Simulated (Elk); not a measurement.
# Collinear magnetic orders of GdCoC2 with Elk

A self-consistent run ends on one state, which hangs on the start. Several orders of GdCoC2 are started in Elk and their energies compared.

Main program and level: Elk 11.2.3 (patched build); PBE with U = 6.00 eV on Gd f; all-electron APW+lo, Dirac cores, scalar-relativistic bands.

**1. Starting point**

It takes space group Amm2 (No. 38, orthorhombic). Conventional cell: a = 3.643 Å, b = 4.484 Å, c = 6.004 Å, α = 90.00°, β = 90.00°, γ = 90.00°. Gd has 8 C at 2.66 to 2.68 Å and 6 Co at 2.94 to 2.97 Å nearest. Nearest to Co lie 4 C at 1.93 to 1.97 Å and 6 Gd at 2.94 to 2.97 Å. Nearest to C lie 1 C at 1.37 Å and 2 Co at 1.93 to 1.97 Å and 4 Gd at 2.66 to 2.68 Å. Farther neighbours are not listed.

Coordinates:

```cif
data_structure
_symmetry_space_group_name_H-M 'P 1'
_symmetry_Int_Tables_number 1
_cell_length_a 3.6430
_cell_length_b 3.7467
_cell_length_c 3.7467
_cell_angle_alpha 73.506
_cell_angle_beta 90.000
_cell_angle_gamma 90.000
_cell_volume 49.04
loop_
_atom_site_label
_atom_site_type_symbol
_atom_site_fract_x
_atom_site_fract_y
_atom_site_fract_z
_atom_site_occupancy
Gd1 Gd 0.00000 0.00388 0.00388 1
Co2 Co 0.50000 0.38828 0.38828 1
C3 C 0.50000 0.84969 0.54313 1
C4 C 0.50000 0.54313 0.84969 1
```

The cell comes from a database of computed structures and need not be the stable phase.

**2. Order 1, typed as ferro ++**

The parallel start comes first: it fits the smallest cell, keeps the most symmetry and shows whether parallel moments form. A Hubbard U of customary size acts on the open shell; it was not fitted to this crystal.

The last three numbers of an atom's line are a seed field in its sphere. It points against the wanted moment and shrinks by the factor reducebf each loop.

elk.in reads:

```
tasks
  0

xctype
  20

rgkmax
  7.0

nempty
  8

swidth
  0.001837

reducebf
  0.6

epsengy
  1e-05

maxscl
  100

lmaxi
  3

lmaxo
  10

lmaxapw
  10

spinpol
  .true.

sppath
  './'

avec
  6.88425825024 0.00000000000 0.00000000000
  0.00000000000 4.23656085109 5.67286341541
  0.00000000000 -4.23656085109 5.67286341541

atoms
  3
  'Gd.in'
  1
  0.0000000000 0.0038847200 0.0038847200   0.000000 0.000000 -0.500000
  'Co.in'
  1
  0.5000000000 0.3882841200 0.3882841200   0.000000 0.000000 -0.200000
  'C.in'
  2
  0.5000000000 0.8496853800 0.5431332200   0.000000 0.000000 0.000000
  0.5000000000 0.5431332200 0.8496853800   0.000000 0.000000 0.000000

ngridk
  8 8 8

dft+u
  1 1
  1 3 0.220496 0.000000
```

Run with:

```bash
$ OMP_NUM_THREADS=16 elk
```

Numbers of over 12 decimals in the logs are rounded to 6 here.

Log:

```text
Warning(init1): few empty states an atom for a second variation :    8.000000000
 they are its basis, with spin, DFT+U, afieldc (12 by default), in Hartree-Fock and RDMFT; 30 and more for pressures
Warning(linengy): could not find 1 linearisation energies in s.c. loop 1
Warning(linengy): could not find 1 linearisation energies in s.c. loop 2
Warning(linengy): could not find 1 linearisation energies in s.c. loop 3
Warning(linengy): could not find 1 linearisation energies in s.c. loop 4
Warning(linengy): could not find 1 linearisation energies in s.c. loop 5
Warning(linengy): could not find 1 linearisation energies in s.c. loop 6
Warning(linengy): could not find 1 linearisation energies in s.c. loop 7
Warning(linengy): could not find 1 linearisation energies in s.c. loop 8
Warning(linengy): could not find 1 linearisation energies in s.c. loop 9
Warning(linengy): could not find 1 linearisation energies in s.c. loop 10
Warning(linengy): could not find 1 linearisation energies in s.c. loop 11
Warning(linengy): could not find 1 linearisation energies in s.c. loop 12
Warning(linengy): could not find 1 linearisation energies in s.c. loop 13
Warning(linengy): could not find 1 linearisation energies in s.c. loop 14
Warning(linengy): could not find 1 linearisation energies in s.c. loop 15
Warning(linengy): could not find 1 linearisation energies in s.c. loop 16
Warning(linengy): could not find 1 linearisation energies in s.c. loop 17
Warning(linengy): could not find 1 linearisation energies in s.c. loop 18
Warning(linengy): could not find 1 linearisation energies in s.c. loop 19
Warning(linengy): could not find 1 linearisation energies in s.c. loop 20
Warning(linengy): could not find 1 linearisation energies in s.c. loop 21
Warning(linengy): could not find 1 linearisation energies in s.c. loop 22
Warning(linengy): could not find 1 linearisation energies in s.c. loop 23
Warning(linengy): could not find 1 linearisation energies in s.c. loop 24
Warning(linengy): could not find 1 linearisation energies in s.c. loop 25
Warning(linengy): could not find 1 linearisation energies in s.c. loop 26
Warning(linengy): could not find 1 linearisation energies in s.c. loop 27
Warning(gndstate): core states of species 2 leak from the muffin-tin :   0.6307483878E-03
Warning(gndstate): core states of species 3 leak from the muffin-tin :   0.4206741881E-03

--- INFO.OUT ---
┌─────────────────────────┐
│ Elk code version 11.2.3 │
└─────────────────────────┘

All units are atomic (Hartree, Bohr, etc.)

┌─────────────────────────────────────────────────┐
│ Ground-state run starting from atomic densities │
└─────────────────────────────────────────────────┘

Lattice vectors :
   6.884258250       0.000000000       0.000000000
   0.000000000       4.236560851       5.672863415
   0.000000000      -4.236560851       5.672863415

Reciprocal lattice vectors :
  0.9126887863       0.000000000      -0.000000000
  -0.000000000      0.7415431441      0.5537931065
   0.000000000     -0.7415431441      0.5537931065

Unit cell volume      :    330.9046921
Brillouin zone volume :   0.7496122580

Muffin-tin inner radius fraction :   0.1000000000E-01

Nuclei treated as point charges

Species : 1 (Gd)
 parameters loaded from : Gd.in
 name : gadolinium
 nuclear charge    :   -64.00000000
 electronic charge :    64.00000000
 atomic mass :    286649.2145
 muffin-tin radius :    2.800000000
 number of radial points in muffin-tin :   1393
 inner part over the whole radius :   0.9992705866E-02
 number on inner part of muffin-tin    :    998
 approximate nuclear radius :   0.9600684756E-04
 number of mesh points to nuclear radius :    511
 atomic positions (lattice), magnetic fields (Cartesian) :
  1 :   0.00000000  0.00000000  0.00000000    0.00000000  0.00000000 -0.50000000

Species : 2 (Co)
 parameters loaded from : Co.in
 name : cobalt
 nuclear charge    :   -27.00000000
 electronic charge :    27.00000000
 atomic mass :    107428.6517
 muffin-tin radius :    2.356084014
 number of radial points in muffin-tin :    993
 inner part over the whole radius :   0.9895059014E-02
 number on inner part of muffin-tin    :    700
 approximate nuclear radius :   0.7243775530E-04
 number of mesh points to nuclear radius :    333
 atomic positions (lattice), magnetic fields (Cartesian) :
  1 :   0.50000000  0.38439940  0.38439940    0.00000000  0.00000000 -0.20000000

Species : 3 (C)
 parameters loaded from : C.in
 name : carbon
 nuclear charge    :   -6.000000000
 electronic charge :    6.000000000
 atomic mass :    21894.16674
 muffin-tin radius :    1.250419809
 number of radial points in muffin-tin :    593
 inner part over the whole radius :   0.9863276675E-02
 number on inner part of muffin-tin    :    401
 approximate nuclear radius :   0.4747601631E-04
 number of mesh points to nuclear radius :    170
 atomic positions (lattice), magnetic fields (Cartesian) :
  1 :   0.50000000  0.84580066  0.53924850    0.00000000  0.00000000  0.00000000
  2 :   0.50000000  0.53924850  0.84580066    0.00000000  0.00000000  0.00000000

Total number of atoms per unit cell :    4
Total muffin-tin volume :    163.1161825
 ratio of muffin-tin to unit cell volume :   0.4929400713

Spin treatment :
 spin-polarised
 global magnetic field (Cartesian) :    0.000000000       0.000000000       0.000000000
 collinear magnetisation in z-direction

Number of Bravais lattice symmetries :    8
Number of crystal symmetries         :    4
Crystal has no inversion symmetry
Complex Hermitian eigensolver will be used

k-point grid :      8     8     8
k-point offset :    0.000000000       0.000000000       0.000000000
k-point set is reduced with full crystal symmetry group
Total number of k-points :      180

Muffin-tin radius times maximum |G+k| :    7.000000000
 using average radius
Maximum |G+k| for APW functions       :    3.656821113
Maximum (1/2)|G+k|²                   :    6.686170328
Maximum |G| for potential and density :    12.00000000
Constant for pseudocharge density :    8
 order of it for each species :   15  15  11
 order of it for pair densities of each species (exact exchange by exxq0 0: 19) :   15  15   4
Radial integration step length :    1

G-vector grid sizes :     27    28    28
Number of G-vectors :     9655

Maximum angular momentum used for
 APW functions            :   10
 outer part of muffin-tin :   10
 inner part of muffin-tin :    3

Total nuclear charge    :   -103.0000000
Total core charge       :    62.00000000
Total valence charge    :    41.00000000
Total excess charge     :    0.000000000
Total electronic charge :    103.0000000

Effective Wigner radius, rₛ :   0.9153609134

Number of empty states         :     32
[...]
interstitial                :  -0.8764734053E-01
 muffin-tins
  species : 1 (Gd)
   atom 1                    :    6.868399895
  species : 2 (Co)
   atom 1                    :    1.450697626
  species : 3 (C)
   atom 1                    :  -0.4010758556E-01
   atom 2                    :  -0.4010758556E-01
 total in muffin-tins        :    8.238882350
 total moment                :    8.151235009

┌─────────────────┐
│ Loop number : 2 │
└─────────────────┘

Energies :
 Fermi                       :     0.217641
 sum of occupied eigenvalues :     -7791.2581146111
 electron kinetic            :      13775.713331332
 core electron kinetic       :      13423.556400355
 Coulomb                     :     -26218.030695123
 Coulomb potential           :     -21159.349630804
 nuclear-nuclear             :     -1273.8922217699
 electron-nuclear            :     -28755.444575393
 Hartree                     :      3811.3061020400
 Madelung                    :     -15638.355879721
 xc potential                :     -406.94947636830
 xc effective B-field        :    -0.720929
 external B-field            :      0.000000
 exchange                    :     -315.65463067604
 correlation                 :     -5.340557
 DFT+U                       :     0.766425
 electron entropic           :    -0.69846962534856E-03
 total energy                :     -12762.546824288
 (external B-field energy excluded from total)

Density of states at Fermi energy :    62.23075290
 (states/Hartree/unit cell)

Estimated indirect band gap :   0.3320546901E-03
 from k-point 120 to k-point 73
Estimated direct band gap   :   0.4444418166E-02
 at k-point 97

Charges :
 core                        :    62.00000000
 valence                     :    41.00000000
 interstitial                :    6.828958581
 muffin-tins (core leakage)
  species : 1 (Gd)
   atom 1                    :    61.68647320     (  0.1023898199E-04)
  species : 2 (Co)
   atom 1                    :    26.46102125     (  0.6410055574E-03)
  species : 3 (C)
   atom 1                    :    4.011773485     (  0.4216717592E-03)
   atom 2                    :    4.011773485     (  0.4216717592E-03)
 total in muffin-tins        :    96.17104142
 total calculated charge     :    102.9984506
 total charge                :    103.0000000
 error                       :   0.1549409837E-02

Moments :
 interstitial                :  -0.7845695248E-01
 muffin-tins
  species : 1 (Gd)
   atom 1                    :    6.954515457
  species : 2 (Co)
   atom 1                    :    1.413991663
  species : 3 (C)
   atom 1                    :  -0.4180857339E-01
   atom 2                    :  -0.4180857339E-01
 total in muffin-tins        :    8.284889973
 total moment                :    8.206433021

RMS change in Kohn-Sham potential (target) :    3.140347054     (  0.1000000000E-05)
Absolute change in total energy (target)   :    11.31352130     (  0.1000000000E-04)

[... loops 3 to 25 left out ...]

┌──────────────────┐
│ Loop number : 26 │
└──────────────────┘

Energies :
 Fermi                       :     0.363961
 sum of occupied eigenvalues :     -7779.7845353349
 electron kinetic            :      13790.652447708
 core electron kinetic       :      13432.489827294
 Coulomb                     :     -26220.736026070
 Coulomb potential           :     -21151.656298149
 nuclear-nuclear             :     -1273.8922217699
 electron-nuclear            :     -28768.731952116
 Hartree                     :      3821.8881478161
 Madelung                    :     -15644.907876996
 xc potential                :     -418.09334924322
 xc effective B-field        :    -0.687336
 external B-field            :      0.000000
 exchange                    :     -315.57748024292
 correlation                 :     -5.363232
 DFT+U                       :     0.771594
 electron entropic           :    -0.46309289641936E-03
 total energy                :     -12750.253159625
 (external B-field energy excluded from total)

Density of states at Fermi energy :    41.41744788
 (states/Hartree/unit cell)

Estimated indirect band gap :   0.1381620993E-03
 from k-point 35 to k-point 70
Estimated direct band gap   :   0.3081523428E-02
 at k-point 131

Charges :
 core                        :    62.00000000
 valence                     :    41.00000000
 interstitial                :    6.836833844
 muffin-tins (core leakage)
  species : 1 (Gd)
   atom 1                    :    62.17010143     (  0.9915330551E-05)
  species : 2 (Co)
   atom 1                    :    26.63856870     (  0.6307483571E-03)
  species : 3 (C)
   atom 1                    :    3.677248014     (  0.4206741911E-03)
   atom 2                    :    3.677248014     (  0.4206741911E-03)
 total in muffin-tins        :    96.16316616
 total calculated charge     :    102.9984789
 total charge                :    103.0000000
 error                       :   0.1521061066E-02

Moments :
 interstitial                :   0.9827729209E-01
 muffin-tins
  species : 1 (Gd)
   atom 1                    :    7.090973471
  species : 2 (Co)
   atom 1                    :  -0.1280174359
  species : 3 (C)
   atom 1                    :  -0.1367489177E-01
   atom 2                    :  -0.1367489177E-01
 total in muffin-tins        :    6.935606252
 total moment                :    7.033883544

RMS change in Kohn-Sham potential (target) :   0.1217988466E-06 (  0.1000000000E-05)
Absolute change in total energy (target)   :   0.5294332368E-05 (  0.1000000000E-04)

Convergence targets achieved

┌──────────────────┐
│ Loop number : 27 │
└──────────────────┘

Energies :
 Fermi                       :     0.363961
 sum of occupied eigenvalues :     -7779.7845316681
 electron kinetic            :      13790.652442780
 core electron kinetic       :      13432.489828047
 Coulomb                     :     -26220.736018207
 Coulomb potential           :     -21151.656301824
 nuclear-nuclear             :     -1273.8922217699
 electron-nuclear            :     -28768.731932622
 Hartree                     :      3821.8881361852
 Madelung                    :     -15644.907867295
 xc potential                :     -418.09333709666
 xc effective B-field        :    -0.687336
 external B-field            :      0.000000
 exchange                    :     -315.57747953389
 correlation                 :     -5.363232
 DFT+U                       :     0.771594
 electron entropic           :    -0.46309349583725E-03
 total energy                :     -12750.253155986
 (external B-field energy excluded from total)

Density of states at Fermi energy :    41.41750712
 (states/Hartree/unit cell)

Estimated indirect band gap :   0.1379405771E-03
 from k-point 15 to k-point 70
Estimated direct band gap   :   0.3081047758E-02
 at k-point 131

Charges :
 core                        :    62.00000000
 valence                     :    41.00000000
 interstitial                :    6.836834176
 muffin-tins (core leakage)
  species : 1 (Gd)
   atom 1                    :    62.17010153     (  0.9915331958E-05)
  species : 2 (Co)
   atom 1                    :    26.63856811     (  0.6307483878E-03)
  species : 3 (C)
   atom 1                    :    3.677248089     (  0.4206741881E-03)
   atom 2                    :    3.677248089     (  0.4206741881E-03)
 total in muffin-tins        :    96.16316582
 total calculated charge     :    102.9984789
 total charge                :    103.0000000
 error                       :   0.1521061077E-02

Moments :
 interstitial                :   0.9827555529E-01
 muffin-tins
  species : 1 (Gd)
   atom 1                    :    7.090972285
  species : 2 (Co)
   atom 1                    :  -0.1280098886
  species : 3 (C)
   atom 1                    :  -0.1367492930E-01
   atom 2                    :  -0.1367492930E-01
 total in muffin-tins        :    6.935612538
 total moment                :    7.033888093

┌──────────────────────────────┐
│ Self-consistent loop stopped │
└──────────────────────────────┘

Warning : core states of species 2 leak from the muffin-tin :   0.6307483878E-03

Warning : core states of species 3 leak from the muffin-tin :   0.4206741881E-03

Wrote STATE.OUT
```

Elapsed: 16 min, on 16 threads of Arm Neoverse V1, shared host; peak memory 2.2 GiB.

Spin moment in the muffin-tin sphere by atom:

```csv
atom,spin moment in the muffin-tin sphere (μB)
Gd1,7.09
Co2,-0.13
C3,-0.01
C4,-0.01
```

Read from the output:

```yaml
density_of_states_at_the_fermi_level: 1.522 states/eV/cell
moment_between_the_spheres: 0.09828 μB
magnetization: 7.034 μB
final_state: ferromagnetic
```

The moments seeded on 1 Co atom fell under 0.15 μB.

After 27 cycles the largest moment stands at 7.09 μB.

(Part 1 of 2 ends here.)

[Logs and program files are shortened in this print: banners, set-up blocks, solver, clock and traceback lines can be left out without a mark of their own.]

[Logs are printed without paths, hosts, clocks, repeated set-up lines and the standing remarks that a program may print on its own settings, such as how far it seeks lower states.]

[Hosts, paths, dates, database ids (printed as entryN), source tags and the programs' standing remarks are cut or masked in the printed files.]

[Where a cell is said to come from a database of computed structures, the database is the Materials Project.]
